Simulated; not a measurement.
## CuSbS2 (Chalcostibite): converging the G0W0 gap

How do accuracy and time trade against each other in G0W0 on CuSbS2 (Chalcostibite)?

Program: an electronic-structure code. Level of theory: G0W0 on LDA, plane waves, PAW; PAW set soft_1. Results are calculated unless marked as measured.

Report form: the programs' logs are mostly left out.

In doubt: one-shot GW on d or f shells is unsure (steps 2, 3, 4, 5, 6), so the values of those runs are not to be relied on.

## 1. The starting structure

Symmetry: Pnma, No. 62, orthorhombic system. The conventional cell has a = 6.016 Å, b = 3.797 Å, c = 14.499 Å, α = 90.00°, β = 90.00°, γ = 90.00°. Nearest to Cu lie 4 S at 2.27 to 2.32 Å. Nearest to Sb lie 5 S at 2.45 to 3.13 Å. Nearest to S lie 2 Cu at 2.32 Å and 3 Sb at 2.45 to 3.13 Å. Nearest to S lie 2 Cu at 2.27 to 2.32 Å and 2 Sb at 2.59 Å. Farther neighbours and most contacts between anions are not listed.

Structure file:

```cif
data_structure
_symmetry_space_group_name_H-M 'P 1'
_symmetry_Int_Tables_number 1
_cell_length_a 6.0160
_cell_length_b 3.7968
_cell_length_c 14.4990
_cell_angle_alpha 90.000
_cell_angle_beta 90.000
_cell_angle_gamma 90.000
_cell_volume 331.18
loop_
_atom_site_label
_atom_site_type_symbol
_atom_site_fract_x
_atom_site_fract_y
_atom_site_fract_z
_atom_site_occupancy
Cu1 Cu 0.74630 0.75000 0.17210 1
Cu2 Cu 0.75370 0.25000 0.67210 1
Cu3 Cu 0.24630 0.75000 0.32790 1
Cu4 Cu 0.25370 0.25000 0.82790 1
Sb5 Sb 0.22450 0.25000 0.06360 1
Sb6 Sb 0.27550 0.75000 0.56360 1
Sb7 Sb 0.72450 0.25000 0.43640 1
Sb8 Sb 0.77550 0.75000 0.93640 1
S9 S 0.62400 0.25000 0.09600 1
S10 S 0.87600 0.75000 0.59600 1
S11 S 0.12400 0.25000 0.40400 1
S12 S 0.37600 0.75000 0.90400 1
S13 S 0.13100 0.75000 0.17870 1
S14 S 0.36900 0.25000 0.67870 1
S15 S 0.63100 0.75000 0.32130 1
S16 S 0.86900 0.25000 0.82130 1
```

The cell and positions come from the Crystallography Open Database and are kept as given unless a step says otherwise. Spin-orbit coupling is left out unless a step names it.

## 2. 162 empty bands, screening to 36 eV

G0W0 replaces the xc potential by the self-energy, built once from these orbitals. Only a window of levels is corrected, while the sums run over the empty bands that the input names. This step takes PAW set soft_1 files.

The input, input.yaml:

```yaml
crystal:
  lattice:
    - [6.016, 0.0, 0.0]
    - [0.0, 3.7968, 0.0]
    - [0.0, 0.0, 14.499]
  atoms:
    - { symbol: Cu, position: [0.7463, 0.75, 0.1721] }
    - { symbol: Cu, position: [0.7537, 0.25, 0.6721] }
    - { symbol: Cu, position: [0.2463, 0.75, 0.3279] }
    - { symbol: Cu, position: [0.2537, 0.25, 0.8279] }
    - { symbol: Sb, position: [0.2245, 0.25, 0.0636] }
    - { symbol: Sb, position: [0.2755, 0.75, 0.5636] }
    - { symbol: Sb, position: [0.7245, 0.25, 0.4364] }
    - { symbol: Sb, position: [0.7755, 0.75, 0.9364] }
    - { symbol: S, position: [0.624, 0.25, 0.096] }
    - { symbol: S, position: [0.876, 0.75, 0.596] }
    - { symbol: S, position: [0.124, 0.25, 0.404] }
    - { symbol: S, position: [0.376, 0.75, 0.904] }
    - { symbol: S, position: [0.131, 0.75, 0.1787] }
    - { symbol: S, position: [0.369, 0.25, 0.6787] }
    - { symbol: S, position: [0.631, 0.75, 0.3213] }
    - { symbol: S, position: [0.869, 0.25, 0.8213] }
kpoints:
  mp_grid: { grid: [2, 4, 2] }
hamiltonian:
  xc: lda
  pseudopotentials: { kind: paw, paw: { folder: soft_1 }, xc_functional: pbe }
scf:
  occupations: { method: fixed }
gw:
  n_empty_bands: 162
  ecut_chi: 36
  qp_bands: [v4, c4]
  qp_kpoints: band_edges
  screening: { model: contour_deformation }
```

The run is started by

```console
> dft run input.yaml --threads 3 --pin off --max-ram 92160MiB --backend cuda --events-out ev --progress --plain --runs-dir out --devices 1 --max-vram 13GiB
```

Run time: 23 s. Hardware: 1 × NVIDIA H100 80GB HBM3 (shared by 6 runs) with 3 threads of AMD EPYC 7R13 (Zen 3), shared host; peak memory 1.6 GiB.

This step gave:

* bands summed: 254
* RPA ε∞ on this mesh (eigenvalues): 11.55, 14.60, 18.49
* plane waves in the screening matrix: 157
* q-points in the mesh: 16
* G0W0 gap on the mesh: 1.710 eV
* k of the valence top: 0, 0, -0.5
* k of the conduction bottom: -0.5, -0.5, -0.5
* starting gap on the mesh: 0.8095 eV
* Z at the valence top: 0.7117
* Z at the conduction bottom: 0.7608
* least direct G0W0 gap on the computed points: 2.013 eV

The gap on the mesh goes from 0.81 eV to 1.71 eV, a correction of +0.90 eV, though a band edge has moved to another state.

## 3. 459 empty bands, screening to 72 eV

Another rung: the empty bands reach about as high as the screening cutoff, so the two stay in balance.

input.yaml: that of step 2 with these lines changed.

```diff
@@ -30,4 +30,4 @@
 gw:
-  n_empty_bands: 162
-  ecut_chi: 36
+  n_empty_bands: 459
+  ecut_chi: 72
   qp_bands: [v4, c4]
```

The job ended after 43 s (1 × NVIDIA H100 80GB HBM3 (shared by 6 runs) with 3 threads; peak memory 2.5 GiB).

This step gave:

| Item | Value |
| --- | --- |
| bands summed | 551 |
| RPA ε∞ on this mesh (eigenvalues) | 11.39, 14.49, 18.09 |
| plane waves in the screening matrix | 453 |
| q-points in the mesh | 16 |
| G0W0 gap on the mesh | 1.338 eV |
| k of the valence top | 0, 0, 0 |
| k of the conduction bottom | -0.5, -0.5, -0.5 |
| starting gap on the mesh | 0.8095 eV |
| Z at the valence top | 0.6960 |
| Z at the conduction bottom | 0.7550 |
| least direct G0W0 gap on the computed points | 1.520 eV |

Against the run with 2×4×2 mesh, 162 empty bands, screening to 36 eV, PAW set soft_1 files, the gap moves by −0.37 eV.

## 4. 988 empty bands, screening to 120 eV

input.yaml: that of step 3 with these lines changed.

```diff
@@ -30,4 +30,4 @@
 gw:
-  n_empty_bands: 459
-  ecut_chi: 72
+  n_empty_bands: 988
+  ecut_chi: 120.0
   qp_bands: [v4, c4]
```

Wall time 93 s (1 × NVIDIA H100 80GB HBM3 (shared by 6 runs) with 3 threads); peak memory 4.7 GiB.

Numbers from this step:

| Item | Value |
| --- | --- |
| bands summed | 1080 |
| RPA ε∞ on this mesh (eigenvalues) | 11.35, 14.47, 18.01 |
| plane waves in the screening matrix | 1021 |
| G0W0 gap on the mesh | 1.192 eV |
| k of the valence top | 0, 0, 0 |
| k of the conduction bottom | -0.5, -0.5, -0.5 |
| starting gap on the mesh | 0.8095 eV |
| least direct G0W0 gap on the computed points | 1.345 eV |

Against the run with 2×4×2 mesh, 459 empty bands, screening to 72 eV, PAW set soft_1 files, the gap moves by −0.15 eV.

## 5. Changing the frequency model: 2×4×2 mesh, 988 empty bands, screening to 120 eV, plasmon pole, PAW set soft_1 files

A plasmon pole stands in for the full frequency dependence of the screening; this run shows what that costs in accuracy.

input.yaml: that of step 4 with these lines changed.

```diff
@@ -34,2 +34,2 @@
   qp_kpoints: band_edges
-  screening: { model: contour_deformation }
+  screening: { model: godby_needs }
```

Elapsed: 2.9 min, on 1 × NVIDIA H100 80GB HBM3 (shared by 6 runs) with 3 threads; peak memory 5.5 GiB; 6 min of CPU time.

Numbers from this step:

```
bands summed                                 : 1080
plasmon-pole fit frequency                   : 27.68 eV
RPA ε∞ on this mesh (eigenvalues)            : 11.35, 14.47, 18.01
plane waves in the screening matrix          : 1021
G0W0 gap on the mesh                         : 1.144 eV
k of the valence top                         : 0, 0, 0
k of the conduction bottom                   : -0.5, -0.5, -0.5
starting gap on the mesh                     : 0.8095 eV
least direct G0W0 gap on the computed points : 1.301 eV
```

Against the run with 2×4×2 mesh, 988 empty bands, screening to 120 eV, PAW set soft_1 files, the gap moves by −0.05 eV.

## 6. Changing the files and raising the bands: 2×4×2 mesh, 1465 empty bands, screening to 156 eV, hard PAW files

Other atomic data (hard PAW) test the pseudisation: the cutoff goes from 420 to 700 eV and the valence electrons from 184 to 208, which opens shells that were frozen. Bands and screening cutoff change too, so the step is no clean test of the files.

This step: G0W0 on LDA, plane waves, PAW.

input.yaml: that of step 5 with these lines changed.

```diff
@@ -26,3 +26,3 @@
   xc: lda
-  pseudopotentials: { kind: paw, paw: { folder: soft_1 }, xc_functional: pbe }
+  pseudopotentials: { kind: paw, source: dft }
 scf:
@@ -30,6 +30,6 @@
 gw:
-  n_empty_bands: 988
-  ecut_chi: 120.0
+  n_empty_bands: 1465
+  ecut_chi: 156.0
   qp_bands: [v4, c4]
   qp_kpoints: band_edges
-  screening: { model: godby_needs }
+  screening: { model: contour_deformation }
```

It took 4.6 min on 1 × NVIDIA H100 80GB HBM3 (shared by 6 runs) with 3 threads; peak memory 10 GiB.

Numbers from this step:

| Property | Result |
| --- | --- |
| bands summed | 1569 |
| RPA ε∞ on this mesh (eigenvalues) | 11.35, 14.45, 17.99 |
| plane waves in the screening matrix | 1439 |
| G0W0 gap on the mesh | 1.173 eV |
| k of the valence top | 0, 0, 0 |
| k of the conduction bottom | -0.5, -0.5, -0.5 |
| starting gap on the mesh | 0.8090 eV |
| least direct G0W0 gap on the computed points | 1.320 eV |

Against the run with 2×4×2 mesh, 988 empty bands, screening to 120 eV, PAW set soft_1 files, the gap moves by −0.019 eV.

## 7. Side by side

Times are wall times on 1 × NVIDIA H100 80GB HBM3 (shared by 6 runs) with 3 threads of AMD EPYC 7R13 (Zen 3), shared host, good to a factor of about two.

| mesh | files | frequency | bands summed | cutoff (eV) | start (eV) | G0W0 (eV) | time | host memory (GiB) |
| --- | --- | --- | --- | --- | --- | --- | --- | --- |
| 2×4×2 | PAW set soft_1 | contour deformation | 254 | 36 | 0.809 | 1.710 | 23 s | 1.6 |
| 2×4×2 | PAW set soft_1 | contour deformation | 551 | 72 | 0.809 | 1.338 | 43 s | 2.5 |
| 2×4×2 | PAW set soft_1 | contour deformation | 1080 | 120 | 0.809 | 1.192 | 93 s | 4.7 |
| 2×4×2 | PAW set soft_1 | plasmon pole | 1080 | 120 | 0.809 | 1.144 | 2.9 min | 5.5 |
| 2×4×2 | hard PAW | contour deformation | 1569 | 156 | 0.809 | 1.173 | 4.6 min | 10 |

The parts of the quasiparticle energy at the two band edges (eV; QP = start + Σx + Σc − Vxc):

| run | edge | start | Σx | Σc | Vxc | Z | QP |
| --- | --- | --- | --- | --- | --- | --- | --- |
| 254 bands | valence top | 8.57 | -28.93 | 3.79 | -25.04 | 0.71 | 8.47 |
| 254 bands | conduction bottom | 9.41 | -11.83 | -2.76 | -15.37 | 0.76 | 10.18 |
| 551 bands | valence top | 8.60 | -31.39 | 4.47 | -26.90 | 0.70 | 8.58 |
| 551 bands | conduction bottom | 9.41 | -11.83 | -3.02 | -15.37 | 0.76 | 9.92 |
| 1080 bands | valence top | 8.60 | -31.39 | 4.44 | -26.90 | 0.69 | 8.55 |
| 1080 bands | conduction bottom | 9.41 | -11.83 | -3.20 | -15.37 | 0.75 | 9.74 |

 Where G0W0 reorders the edges (254 bands), the two states listed lie further apart at the start than the starting gap.

## 8. Summary of results

- 254 bands, 36 eV: 1.710 eV
- 551 bands, 72 eV: 1.338 eV
- 1080 bands, 120 eV: 1.192 eV
- estimated limit in bands and cutoff: 1.04 eV
- mesh and start: 2×4×2, LDA

A line in one over the bands through the two highest rungs gives 1.04 eV, −0.15 eV from the top rung; the pair below can't check it, so it is rough. The rungs stand 0.67 eV (254 bands), 0.30 eV (551 bands) and 0.15 eV (1080 bands) from it. From 254 to 1080 bands the gap moves by −0.52 eV while the time grows 4.0-fold. The plasmon-pole model gives −0.05 eV against contour deformation, 13 % of the correction, and saved no time in this program. With hard PAW files and 1569 bands the gap is 1.17 eV; the line for the PAW set soft_1 files gives 1.14 eV at that count, a difference of +0.03 eV that holds the line's own error too. The 2×4×2 mesh misses a band edge: over a band path and its finer mesh (run apart) the LDA gap is 0.78 eV, so the G0W0 gap over the zone may lie about 0.03 eV below its value on the mesh. The 2×4×2 mesh is coarse for this cell (its supercell is 12 Å along the shortest edge). The RPA ε∞ on it, from the LDA start, is 11.35, 14.47 and 18.01; such meshes misread the long-range screening, most where the gap is narrow. A d shell, filled or nearly so, lies near the gap. One-shot GW converges very slowly in bands there, not always from below, and on a semilocal start the gap tends to come out low; starts rich in exact exchange can overshoot instead. The many-body steps are scalar-relativistic: spin-orbit coupling is not in them.

[Paths, hosts, dates, memory and timing lines, banners, echoed tables and standing remarks are left out of the program output.]

[Logs are printed without paths, hosts, clocks, repeated set-up lines and the standing remarks that a program may print on its own settings, such as how far it seeks lower states.]

[Runs of the session that timed out or met a known fault of the program may be left out.]

[Cells called generated may have been cut or substituted from an entry of the Crystallography Open Database or the Materials Project.]

[Hosts, paths, dates, database ids (printed as entryN), source tags and the programs' standing remarks are cut or masked in the printed files.]
